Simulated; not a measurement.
**Li_i (8-fold void) in Li2O (Fm-3m), charge 0**

Aim: the structure, spin and electronic states of Li_i (8-fold void) in Li2O (Fm-3m) with charge 0. The model is a cell of 81 host atoms with 1 Li put in.

Main program and level: unnamed code; plane-wave PAW DFT, PBEsol; relaxation and single points of a defect supercell.

## Step 1: Set-up

The cell holds 82 atoms: 55 Li and 27 O. Cell: a = 9.712 Å, b = 9.712 Å, c = 9.712 Å, α = 60.0°, β = 60.0°, γ = 60.0°. It derives from Li2O (space group Fm-3m). Nearest the centre at fractional (0.167, 0.833, 0.833): Li82 at 0.00 Å, Li16 at 1.98 Å, Li53 at 1.98 Å, Li22 at 1.98 Å, Li26 at 1.98 Å, Li20 at 1.98 Å, Li79 at 1.98 Å, Li8 at 1.98 Å.

The host's dielectric constants go in as inputs: 2.94 for the electrons alone, 7.44 with the ions, from a response run on this crystal (DFPT, PBEsol) at that run's own cell.

The cell's shortest repeat is 9.7 Å.

The total moment is held at 1 μB.

## Step 2: Relaxation, PBEsol

Random displacements of about 0.05 Å break the site symmetry at the start, so that the relaxation can reach a distorted minimum if there is one. Forces are taken at one point at (¼, ¼, ¼). The electron count is odd, so at least one spin is unpaired; this run locks the moment at 1 μB.

Input file q0_M1.relax/input.yaml:

```yaml
crystal:
  lattice:
    - [0.0, 6.86718926, 6.86718926]
    - [6.86718926, 0.0, 6.86718926]
    - [6.86718926, 6.86718926, 0.0]
  atoms:
    - { symbol: Li, position: [0.25, 0.25, 0.25] }
    - { symbol: Li, position: [0.08333333, 0.08333333, 0.08333333] }
    - { symbol: O, position: [0.0, 0.0, 0.0] }
    - { symbol: Li, position: [0.25, 0.25, 0.58333333] }
    - { symbol: Li, position: [0.08333333, 0.08333333, 0.41666667] }
    - { symbol: O, position: [0.0, 0.0, 0.33333333] }
    - { symbol: Li, position: [0.25, 0.25, 0.91666667] }
    - { symbol: Li, position: [0.08333333, 0.08333333, 0.75] }
    - { symbol: O, position: [0.0, 0.0, 0.66666667] }
    - { symbol: Li, position: [0.25, 0.58333333, 0.25] }
    - { symbol: Li, position: [0.08333333, 0.41666667, 0.08333333] }
    - { symbol: O, position: [0.0, 0.33333333, 0.0] }
    - { symbol: Li, position: [0.25, 0.58333333, 0.58333333] }
    - { symbol: Li, position: [0.08333333, 0.41666667, 0.41666667] }
    - { symbol: O, position: [0.0, 0.33333333, 0.33333333] }
    - { symbol: Li, position: [0.25, 0.58333333, 0.91666667] }
    - { symbol: Li, position: [0.08333333, 0.41666667, 0.75] }
    - { symbol: O, position: [0.0, 0.33333333, 0.66666667] }
    - { symbol: Li, position: [0.25, 0.91666667, 0.25] }
    - { symbol: Li, position: [0.08333333, 0.75, 0.08333333] }
    - { symbol: O, position: [0.0, 0.66666667, 0.0] }
    - { symbol: Li, position: [0.25, 0.91666667, 0.58333333] }
    - { symbol: Li, position: [0.08333333, 0.75, 0.41666667] }
    - { symbol: O, position: [0.0, 0.66666667, 0.33333333] }
    - { symbol: Li, position: [0.25, 0.91666667, 0.91666667] }
    - { symbol: Li, position: [0.08333333, 0.75, 0.75] }
    - { symbol: O, position: [0.0, 0.66666667, 0.66666667] }
    - { symbol: Li, position: [0.58333333, 0.25, 0.25] }
    - { symbol: Li, position: [0.41666667, 0.08333333, 0.08333333] }
    - { symbol: O, position: [0.33333333, 0.0, 0.0] }
    - { symbol: Li, position: [0.58333333, 0.25, 0.58333333] }
    - { symbol: Li, position: [0.41666667, 0.08333333, 0.41666667] }
    - { symbol: O, position: [0.33333333, 0.0, 0.33333333] }
    - { symbol: Li, position: [0.58333333, 0.25, 0.91666667] }
    - { symbol: Li, position: [0.41666667, 0.08333333, 0.75] }
    - { symbol: O, position: [0.33333333, 0.0, 0.66666667] }
    - { symbol: Li, position: [0.58333333, 0.58333333, 0.25] }
    - { symbol: Li, position: [0.41666667, 0.41666667, 0.08333333] }
    - { symbol: O, position: [0.33333333, 0.33333333, 0.0] }
    - { symbol: Li, position: [0.58333333, 0.58333333, 0.58333333] }
    - { symbol: Li, position: [0.41666667, 0.41666667, 0.41666667] }
    - { symbol: O, position: [0.33333333, 0.33333333, 0.33333333] }
    - { symbol: Li, position: [0.58333333, 0.58333333, 0.91666667] }
    - { symbol: Li, position: [0.41666667, 0.41666667, 0.75] }
    - { symbol: O, position: [0.33333333, 0.33333333, 0.66666667] }
    - { symbol: Li, position: [0.58333333, 0.91666667, 0.25] }
    - { symbol: Li, position: [0.41666667, 0.75, 0.08333333] }
    - { symbol: O, position: [0.33333333, 0.66666667, 0.0] }
    - { symbol: Li, position: [0.58333333, 0.91666667, 0.58333333] }
    - { symbol: Li, position: [0.41666667, 0.75, 0.41666667] }
    - { symbol: O, position: [0.33333333, 0.66666667, 0.33333333] }
    - { symbol: Li, position: [0.58333333, 0.91666667, 0.91666667] }
    - { symbol: Li, position: [0.41666667, 0.75, 0.75] }
    - { symbol: O, position: [0.33333333, 0.66666667, 0.66666667] }
    - { symbol: Li, position: [0.91666667, 0.25, 0.25] }
    - { symbol: Li, position: [0.75, 0.08333333, 0.08333333] }
    - { symbol: O, position: [0.66666667, 0.0, 0.0] }
    - { symbol: Li, position: [0.91666667, 0.25, 0.58333333] }
    - { symbol: Li, position: [0.75, 0.08333333, 0.41666667] }
    - { symbol: O, position: [0.66666667, 0.0, 0.33333333] }
    - { symbol: Li, position: [0.91666667, 0.25, 0.91666667] }
    - { symbol: Li, position: [0.75, 0.08333333, 0.75] }
    - { symbol: O, position: [0.66666667, 0.0, 0.66666667] }
    - { symbol: Li, position: [0.91666667, 0.58333333, 0.25] }
    - { symbol: Li, position: [0.75, 0.41666667, 0.08333333] }
    - { symbol: O, position: [0.66666667, 0.33333333, 0.0] }
    - { symbol: Li, position: [0.91666667, 0.58333333, 0.58333333] }
    - { symbol: Li, position: [0.75, 0.41666667, 0.41666667] }
    - { symbol: O, position: [0.66666667, 0.33333333, 0.33333333] }
    - { symbol: Li, position: [0.91666667, 0.58333333, 0.91666667] }
    - { symbol: Li, position: [0.75, 0.41666667, 0.75] }
    - { symbol: O, position: [0.66666667, 0.33333333, 0.66666667] }
    - { symbol: Li, position: [0.91666667, 0.91666667, 0.25] }
    - { symbol: Li, position: [0.75, 0.75, 0.08333333] }
    - { symbol: O, position: [0.66666667, 0.66666667, 0.0] }
    - { symbol: Li, position: [0.91666667, 0.91666667, 0.58333333] }
    - { symbol: Li, position: [0.75, 0.75, 0.41666667] }
    - { symbol: O, position: [0.66666667, 0.66666667, 0.33333333] }
    - { symbol: Li, position: [0.91666667, 0.91666667, 0.91666667] }
    - { symbol: Li, position: [0.75, 0.75, 0.75] }
    - { symbol: O, position: [0.66666667, 0.66666667, 0.66666667] }
    - { symbol: Li, position: [0.166667, 0.833333, 0.833333] }
  host:
    repeats: [3, 3, 3]
    atoms:
      - { symbol: Li, position: [0.75, 0.75, 0.75] }
      - { symbol: Li, position: [0.25, 0.25, 0.25] }
      - { symbol: O, position: [0.0, 0.0, 0.0] }
basis:
  ecutwfc: 420
  xc_grid: 2
hamiltonian:
  xc: pbesol
  pseudopotentials: { kind: paw, paw: { folder: soft_1 }, xc_functional: pbe }
kpoints:
  mp_grid: { grid: [1, 1, 1], shift: [0.25, 0.25, 0.25] }
magnetization:
  spin_polarized: true
  initial_magnetization: 1
  spin_locking: { lock_magnetization: hard }
scf:
  occupations: { method: fixed }
  max_iter: 60
output:
  forces: true
  charged_corrections:
    epsilon: 2.94
    static_epsilon: 7.44
    defect_position: [0.166667, 0.833333, 0.833333]
relax:
  f_tol: 0.02
  max_steps: 80
  random_displacement: { amplitude: 0.05, seed: 910 }
checkpoint:
  write: "../q0_M1.relax.run"
  compress: false
  write_wavefunctions: true
  write_every: 100000
```

Launch:

```bash
$ dft run input.yaml --threads 4 --pin off --max-ram 7536MiB --backend cpu --events-out ev --progress --plain --runs-dir out
```

Numbers of over 12 decimals in the logs are rounded to 6 here.

The program printed:

```text
[... repeated set-up lines and file paths are left out, and long positions are rounded to six places ...]
Engine: dft, aarch64-unknown-linux-gnu
Pseudopotentials: kind: paw
Pseudopotential: Li, paw, valence charge 3, recommended cutoff 420 eV (normal), soft_1/Li.paw
Pseudopotential: O, paw, valence charge 6, recommended cutoff 420 eV (normal), soft_1/O.paw
Functional definition: PBEsol
  exchange = pbesol_x
  correlation = pbesol_c
Crystal: 82 atoms, lattice volume = 647.690 Å³
Basis set: ecut = 420 eV, 12627 PW (Γ), exchange–correlation on 144×144×144 points (8 copies of the dense FFT grid, shifted against one another)
Bands: 246, of which v1, the nominal top of the filled ones, is band 164 counted from 1 (163 counted from 0)
Symmetry: 1 space group operations
k-points: 1
Non-local potential: Li, projectors of the file, l = 0: 3, l = 1: 2, l = 2: 1
Non-local potential: O, projectors of the file, l = 0: 2, l = 1: 2, l = 2: 1
PAW form: soft (Blöchl's): semilocal exchange-correlation on the pseudo side does not see the compensation charge
PAW frozen core: O, regenerated for the run's functional, and the local potential with it (the file was generated under x = pbe(κ = 0.804, μ = 0.219515), c = pbe(β = 0.066725))
PAW one-centre angular grid: Li, 110 points (default); XC on 64 Gauss nodes
PAW one-centre angular grid: O, 110 points (default); XC on 64 Gauss nodes
Initial density: superposition of atomic densities (chi_scale 0.1, normalization cell, long waves kept (reshape's long-wave potential 0.17 eV rms))
Starting moments: Σ|m| = 1 μB on 82 of 82 sites
Initial wavefunctions: pseudopotential atomic-orbital guess
Functional: x = pbesol(κ = 0.804, μ = 0.123457), c = pbesol(β = 0.046)
SCF iter   1: F=—  HF=-26383.099593 eV  |F-HF|=—  |Δ(HF+E_count)|=         —  Δρ=2.71e-2 (↑2.46e-2 ↓2.71e-2)  dr2=1.29e1  dr2_m=3.09e-2  M=1.000 μB ∫|m|=1.003 μB  β_m=0.30  ethr=3.10e-3  ⟨swp⟩=4.0  Hψ=1672  notcnv=0  defer=146
preconditioner: auto → Resta (q_TF=auto, 2.435 Å⁻¹)  ε∞=3.0  [insulator: Δε(μ)=0.174 eV  Ē_g=14.946 eV  n_scr=168 (ndim 8)  ℏωp=21.1 eV  f_vac=0.000  ε∞_Penn≈3.0]
spin=Collinear: Resta preconditioning applied to the charge; magnetization (m = ρ↑ − ρ↓) channel mixes plain (no charge-response kernel on spin).
SCF iter   2: F=—  HF=-26382.379555 eV  |F-HF|=—  |Δ(HF+E_count)|=   7.20e-1  Δρ=1.92e-2 (↑1.74e-2 ↓1.92e-2)  dr2=6.53e0  dr2_m=1.88e-2  M=1.000 μB ∫|m|=1.008 μB  β_m=0.64  ethr=3.10e-3  ⟨swp⟩=2.0  Hψ=520  notcnv=0  defer=153
SCF iter   3: F=—  HF=-26383.851495 eV  |F-HF|=—  |Δ(HF+E_count)|=    1.47e0  Δρ=7.65e-3 (↑7.65e-3 ↓7.16e-3)  dr2=1.05e0  dr2_m=8.89e-3  M=1.000 μB ∫|m|=1.091 μB  β_m=0.60  ethr=2.00e-3  ⟨swp⟩=2.0  Hψ=758  notcnv=0  defer=159
SCF iter   4: F=—  HF=-26383.733986 eV  |F-HF|=—  |Δ(HF+E_count)|=   1.18e-1  Δρ=1.63e-3 (↑1.63e-3 ↓1.39e-3)  dr2=7.43e-2  dr2_m=2.61e-3  M=1.000 μB ∫|m|=1.131 μB  β_m=0.63  ethr=3.22e-4  ⟨swp⟩=2.0  Hψ=588  notcnv=0  defer=160
SCF iter   5: F=—  HF=-26383.745360 eV  |F-HF|=—  |Δ(HF+E_count)|=   1.14e-2  Δρ=9.53e-4 (↑9.53e-4 ↓7.51e-4)  dr2=1.59e-2  dr2_m=5.69e-4  M=1.000 μB ∫|m|=1.142 μB  β_m=0.79  ethr=2.27e-5  ⟨swp⟩=2.5  Hψ=592  notcnv=0  defer=161
SCF iter   6: F=—  HF=-26383.754437 eV  |F-HF|=—  |Δ(HF+E_count)|=   9.08e-3  Δρ=4.81e-4 (↑4.81e-4 ↓4.47e-4)  dr2=4.40e-3  dr2_m=1.84e-5  M=1.000 μB ∫|m|=1.149 μB  β_m=0.71  ethr=4.88e-6  ⟨swp⟩=2.5  Hψ=673  notcnv=0  defer=161
SCF iter   7: F=—  HF=-26383.754733 eV  |F-HF|=—  |Δ(HF+E_count)|=   2.96e-4  Δρ=1.46e-4 (↑1.45e-4 ↓1.46e-4)  dr2=4.14e-4  dr2_m=5.83e-6  M=1.000 μB ∫|m|=1.150 μB  β_m=0.70  ethr=1.35e-6  ⟨swp⟩=2.0  Hψ=711  notcnv=0  defer=160
SCF iter   8: F=—  HF=-26383.754816 eV  |F-HF|=—  |Δ(HF+E_count)|=   8.36e-5  Δρ=3.36e-5 (↑3.17e-5 ↓3.36e-5)  dr2=1.97e-5  dr2_m=1.25e-6  M=1.000 μB ∫|m|=1.151 μB  β_m=0.83  ethr=1.27e-7  ⟨swp⟩=2.0  Hψ=557  notcnv=0  defer=161
SCF iter   9: F=—  HF=-26383.754829 eV  |F-HF|=—  |Δ(HF+E_count)|=   1.30e-5  Δρ=2.08e-5 (↑2.08e-5 ↓2.03e-5)  dr2=8.44e-6  dr2_m=6.06e-8  M=1.000 μB ∫|m|=1.152 μB  β_m=0.67  ethr=3.06e-9  ⟨swp⟩=3.0  Hψ=1154  notcnv=0
SCF iter  10: F=-26383.754828 eV  HF=-26383.754828 eV  |F-HF|=3.55e-8  |Δ(HF+E_count)|=   1.55e-6  Δρ=3.44e-6 (↑2.93e-6 ↓3.44e-6)  dr2=1.55e-7  dr2_m=1.81e-8  M=1.000 μB ∫|m|=1.152 μB  ethr=2.58e-9  ⟨swp⟩=3.0  Hψ=1033  notcnv=0
SCF 1 converged in 10 iterations: F = -26383.754828 eV  dr2 = 1.55e-7
  greatest PAW one-centre occupation: 1.000 electrons in one spin orbital (limit 2), on the Li atom at site 52 (counted from 0), in its partial waves of l = 0
relax step   1: F+E_penalty+E_count = -26383.75482785 eV  Δ(F+E_penalty+E_count) = +0.000e0 eV  max|allowed force component| = 1.891e0 eV/Å  Δτ_max = 0.0000 Å  (10 SCF iters, dr2 threshold 1.00e-5 eV, accepted)
[... the SCF cycles and remarks between the steps are left out from here to the last step ...]
relax step   2: F+E_penalty+E_count = -26385.26079044 eV  Δ(F+E_penalty+E_count) = -1.506e0 eV  max|allowed force component| = 8.864e-1 eV/Å  Δτ_max = 0.0856 Å  (6 SCF iters, dr2 threshold 1.00e-4 eV, accepted)
relax step   3: F+E_penalty+E_count = -26385.81788175 eV  Δ(F+E_penalty+E_count) = -5.571e-1 eV  max|allowed force component| = 1.612e-1 eV/Å  Δτ_max = 0.1048 Å  (7 SCF iters, dr2 threshold 4.91e-5 eV, accepted)
relax step   4: F+E_penalty+E_count = -26385.80907162 eV  Δ(F+E_penalty+E_count) = +8.810e-3 eV  max|allowed force component| = 2.602e-1 eV/Å  Δτ_max = 0.0368 Å  (9 SCF iters, dr2 threshold 1.62e-6 eV, rejected (line search))
relax step   5: F+E_penalty+E_count = -26385.85212777 eV  Δ(F+E_penalty+E_count) = -3.425e-2 eV  max|allowed force component| = 2.070e-2 eV/Å  Δτ_max = 0.0173 Å  (10 SCF iters, accepted)
relax step   6: F+E_penalty+E_count = -26385.85289841 eV  Δ(F+E_penalty+E_count) = -7.706e-4 eV  max|allowed force component| = 2.341e-2 eV/Å  Δτ_max = 0.0024 Å  (8 SCF iters, accepted)
relax step   7: F+E_penalty+E_count = -26385.85525604 eV  Δ(F+E_penalty+E_count) = -2.358e-3 eV  max|allowed force component| = 2.875e-2 eV/Å  Δτ_max = 0.0119 Å  (10 SCF iters, accepted)
relax step   8: F+E_penalty+E_count = -26385.85616906 eV  Δ(F+E_penalty+E_count) = -9.130e-4 eV  max|allowed force component| = 5.932e-2 eV/Å  Δτ_max = 0.0190 Å  (9 SCF iters, dr2 threshold 8.27e-7 eV, accepted)
relax step   9: F+E_penalty+E_count = -26385.85867318 eV  Δ(F+E_penalty+E_count) = -2.504e-3 eV  max|allowed force component| = 3.078e-2 eV/Å  Δτ_max = 0.0105 Å  (7 SCF iters, dr2 threshold 3.52e-6 eV, accepted)
relax step  10: F+E_penalty+E_count = -26385.86118006 eV  Δ(F+E_penalty+E_count) = -2.507e-3 eV  max|allowed force component| = 2.169e-2 eV/Å  Δτ_max = 0.0061 Å  (9 SCF iters, accepted)
relax step  11: F+E_penalty+E_count = -26385.86076138 eV  Δ(F+E_penalty+E_count) = +4.187e-4 eV  max|allowed force component| = 4.969e-2 eV/Å  Δτ_max = 0.0105 Å  (9 SCF iters, rejected (line search))
SCF iter   1: F=—  HF=-26385.862532 eV  |F-HF|=—  |Δ(HF+E_count)|=         —  Δρ=7.11e-4 (↑7.11e-4 ↓3.27e-4)  dr2=1.36e-2  dr2_m=5.94e-4  M=1.000 μB ∫|m|=1.175 μB  β_m=0.30  ethr=3.50e-5  ⟨swp⟩=4.0  Hψ=780  notcnv=0  defer=160
SCF iter   2: F=—  HF=-26385.861972 eV  |F-HF|=—  |Δ(HF+E_count)|=   5.60e-4  Δρ=4.52e-4 (↑4.52e-4 ↓2.18e-4)  dr2=5.70e-3  dr2_m=2.53e-4  M=1.000 μB ∫|m|=1.175 μB  β_m=0.55  ethr=4.14e-6  ⟨swp⟩=1.5  Hψ=509  notcnv=0  defer=161
SCF iter   3: F=—  HF=-26385.861756 eV  |F-HF|=—  |Δ(HF+E_count)|=   2.16e-4  Δρ=1.52e-4 (↑1.52e-4 ↓1.23e-4)  dr2=7.47e-4  dr2_m=1.47e-5  M=1.000 μB ∫|m|=1.179 μB  β_m=0.55  ethr=1.74e-6  ⟨swp⟩=2.5  Hψ=502  notcnv=0  defer=160
SCF iter   4: F=—  HF=-26385.861650 eV  |F-HF|=—  |Δ(HF+E_count)|=   1.06e-4  Δρ=4.69e-5 (↑4.40e-5 ↓4.69e-5)  dr2=4.50e-5  dr2_m=4.22e-6  M=1.000 μB ∫|m|=1.180 μB  β_m=0.76  ethr=2.28e-7  ⟨swp⟩=2.0  Hψ=500  notcnv=0  defer=157
SCF iter   5: F=—  HF=-26385.862310 eV  |F-HF|=—  |Δ(HF+E_count)|=   6.60e-4  Δρ=1.40e-5 (↑1.40e-5 ↓1.25e-5)  dr2=4.01e-6  dr2_m=2.73e-7  M=1.000 μB ∫|m|=1.181 μB  β_m=0.71  ethr=1.38e-8  ⟨swp⟩=2.0  Hψ=579  notcnv=0  defer=156
SCF iter   6: F=—  HF=-26385.862311 eV  |F-HF|=—  |Δ(HF+E_count)|=   6.32e-7  Δρ=6.70e-6 (↑6.70e-6 ↓5.30e-6)  dr2=8.40e-7  dr2_m=6.58e-8  M=1.000 μB ∫|m|=1.181 μB  β_m=0.69  ethr=1.23e-9  ⟨swp⟩=2.0  Hψ=544  notcnv=0  defer=156
iter 7 did not close the SCF: its close was put off for a magnetic moment that had not settled (scf_convergence_deferred on its scf_iter line)
SCF iter   7: F=-26385.862311 eV  HF=-26385.862311 eV  |F-HF|=6.34e-9  |Δ(HF+E_count)|=   2.30e-7  Δρ=2.05e-6 (↑1.98e-6 ↓2.05e-6)  dr2=7.82e-8  dr2_m=8.32e-9  M=1.000 μB ∫|m|=1.181 μB  β_m=0.85  ethr=3.06e-11  ⟨swp⟩=2.0  Hψ=1233  notcnv=0
iter 8 did not close the SCF: its close was put off for a magnetic moment that had not settled (scf_convergence_deferred on its scf_iter line)
SCF iter   8: F=-26385.862311 eV  HF=-26385.862311 eV  |F-HF|=7.99e-9  |Δ(HF+E_count)|=   3.00e-8  Δρ=8.21e-7 (↑8.21e-7 ↓7.31e-7)  dr2=1.22e-8  dr2_m=3.90e-10  M=1.000 μB ∫|m|=1.181 μB  β_m=0.77  ethr=2.39e-11  ⟨swp⟩=1.5  Hψ=1063  notcnv=0
SCF iter   9: F=-26385.862311 eV  HF=-26385.862311 eV  |F-HF|=1.53e-9  |Δ(HF+E_count)|=   1.12e-9  Δρ=3.98e-7 (↑3.98e-7 ↓3.40e-7)  dr2=2.85e-9  dr2_m=1.25e-10  M=1.000 μB ∫|m|=1.181 μB  ethr=3.73e-12  ⟨swp⟩=1.0  Hψ=1048  notcnv=0
SCF 12 converged in 9 iterations: F = -26385.862311 eV  dr2 = 2.85e-9
relax step  12: F+E_penalty+E_count = -26385.86231084 eV  Δ(F+E_penalty+E_count) = -1.131e-3 eV  max|allowed force component| = 1.236e-2 eV/Å  Δτ_max = 0.0052 Å  (9 SCF iters, accepted)
NSCF: frozen V_eff on 1 k-points
the band table was solved once a step of the walk had ended and its energy, with any forces and stress, was formed, with the checks that follow a solve (2399 applications of the Hamiltonian). They found nothing against the state; [...]
SCF converged after 9 iterations
Stability checked in part: among states of this total moment the steps that led to this state did not find it unstable. No probe was made; neither looks for a lower state of another moment (fixed_total_moment; see scf.lower_state_search)
Magnetization: 1.0000 μB (164.0000 up, 163.0000 down)
Absolute magnetization: 1.1808 μB (∫|ρ↑−ρ↓|, with the PAW one-centre terms)
Spin contamination: 0.0027 ħ² per cell (⟨S²⟩ above its minimum at these occupations)
Per-site moments (μB) at R_I (Å): [(0.00296658, 0.813972), (0.00254944, 0.807550), (-0.00486118, 0.818682), [... 79 left out ...]
Free energy (F): -26385.862311 eV
Harris-Foulkes:  -26385.862311 eV  (|F-HF|=1.53e-9)
Internal energy: -26385.862311 eV  (E = F + TS)
E sigma→0 (E₀):  -26385.862311 eV
Fermi energy:    8.322878 (↑ 8.322878, ↓ 2.974005) eV
--- Per-component energies (eV) ---
  E_band       = -4659.830600
  E_kinetic    = 5553.262825
  E_local      = -15535.862988  (includes V_loc(G=0)·N_el)
  E_nonlocal   = 370.022465
  E_hartree    = 5098.130829
  E_xc         = -2455.093024
  E_vxc        = -3161.106254  (∫ρ·V_xc dr)
  E_paw        = -5487.353675  (= ΣΔE_a)
  E_vpaw       = -2082.448987  (= ΣTr[D̂ρ^β])
  E_aug_tail   = 0.037133  (compensation charges beyond the density's cutoff)
  E_ewald      = -13929.958648
  E_core_change = 0.952774  (= ΣΔE_core)
  E_smearing   = -0.000000  (= −TS)
  E_closure    = -0.000000  (closes the sum)
  Σ components = -26385.862311   (vs F -26385.862311, Δ=0.00e0)
--- Forces (eV/Å), atoms counted from 1 ---
  atom   1  Li     0.00161983    -0.00036637    -0.00114484
  atom   2  Li     0.00235750     0.00246982    -0.00345255
  [... 5 atoms left out ...]
  atom   8  Li    -0.00340047    -0.00296380    -0.00104039
  [... 7 atoms left out ...]
  atom  16  Li    -0.00224782     0.00023348    -0.00134385
  [... 3 atoms left out ...]
  atom  20  Li     0.00070211     0.00027903     0.00105354
  [... 1 atom left out ...]
  atom  22  Li     0.00184730    -0.00004738     0.00189313
  [... 2 atoms left out ...]
  atom  25  Li    -0.00358500     0.00289484    -0.00596007
  atom  26  Li    -0.00126203    -0.00198323    -0.00116105
  [... 26 atoms left out ...]
  atom  53  Li     0.00175954     0.00440493     0.00117262
  atom  54  O      0.00101851    -0.00439857     0.00432320
  [... 24 atoms left out ...]
  atom  79  Li     0.00042032    -0.00161174     0.00383748
  [... 2 atoms left out ...]
  atom  82  Li    -0.00334107     0.01235520    -0.00054260
  max |Σ_I F_I| component: 1.01e-6 eV/Å
--- Band table (eV) ---
  k-point 0 ↑: bands = ["-40.7069", "-39.2300", "-39.1932", "-39.1761", [... 238 left out ...] "16.1599", "16.2124", "16.2375", "16.2786"]
  k-point 0 ↓: bands = ["-40.7036", "-39.2234", "-39.1846", "-39.1703", [... 238 left out ...] "16.2046", "16.2913", "16.3166", "16.3277"]
--- Relaxed structure (12 steps of the walk, 10 accepted, 0 SCFs on fresh bases) ---
  F+E_penalty+E_count = -26385.86231084 eV   max|allowed force component| = 1.236e-2 eV/Å
  atoms:
    - { symbol: Li, position: [0.249387, 0.249791, 0.251186] }
    - { symbol: Li, position: [0.082578, 0.084614, 0.085039] }
    [... 5 atoms left out ...]
    - { symbol: Li, position: [0.077367, 0.101203, 0.745383] }
    [... 7 atoms left out ...]
    - { symbol: Li, position: [0.255045, 0.565785, 0.922872] }
    [... 3 atoms left out ...]
    - { symbol: Li, position: [0.076937, 0.743924, 0.101644] }
    [... 1 atom left out ...]
    - { symbol: Li, position: [0.255945, 0.922043, 0.566293] }
    [... 2 atoms left out ...]
    - { symbol: Li, position: [0.254976, 0.923466, 0.922565] }
    - { symbol: Li, position: [0.077796, 0.742558, 0.745648] }
    [... 26 atoms left out ...]
    - { symbol: Li, position: [0.433708, 0.744065, 0.744465] }
    - { symbol: O, position: [0.326976, 0.672668, 0.673301] }
    [... 24 atoms left out ...]
    - { symbol: Li, position: [0.898359, 0.921919, 0.924040] }
    [... 2 atoms left out ...]
    - { symbol: Li, position: [0.165615, 0.834157, 0.833784] }
```

Wall time 3.1 min (4 threads of Arm Neoverse V2, shared host); peak memory 2 GiB.

(Continued in part 2 of 2.)

[Logs are printed without paths, hosts, clocks, repeated set-up lines and the standing remarks that a program may print on its own settings, such as how far it seeks lower states.]

[Hosts, paths, dates, database ids (printed as entryN), source tags and the programs' standing remarks are cut or masked in the printed files.]

[A defect's name tells the site on which it was built; relaxed atoms can leave that site.]

[For some hosts the program warned that the k-mesh of the response run may be too coarse for force constants and the static dielectric constant; such warnings are not shown here.]
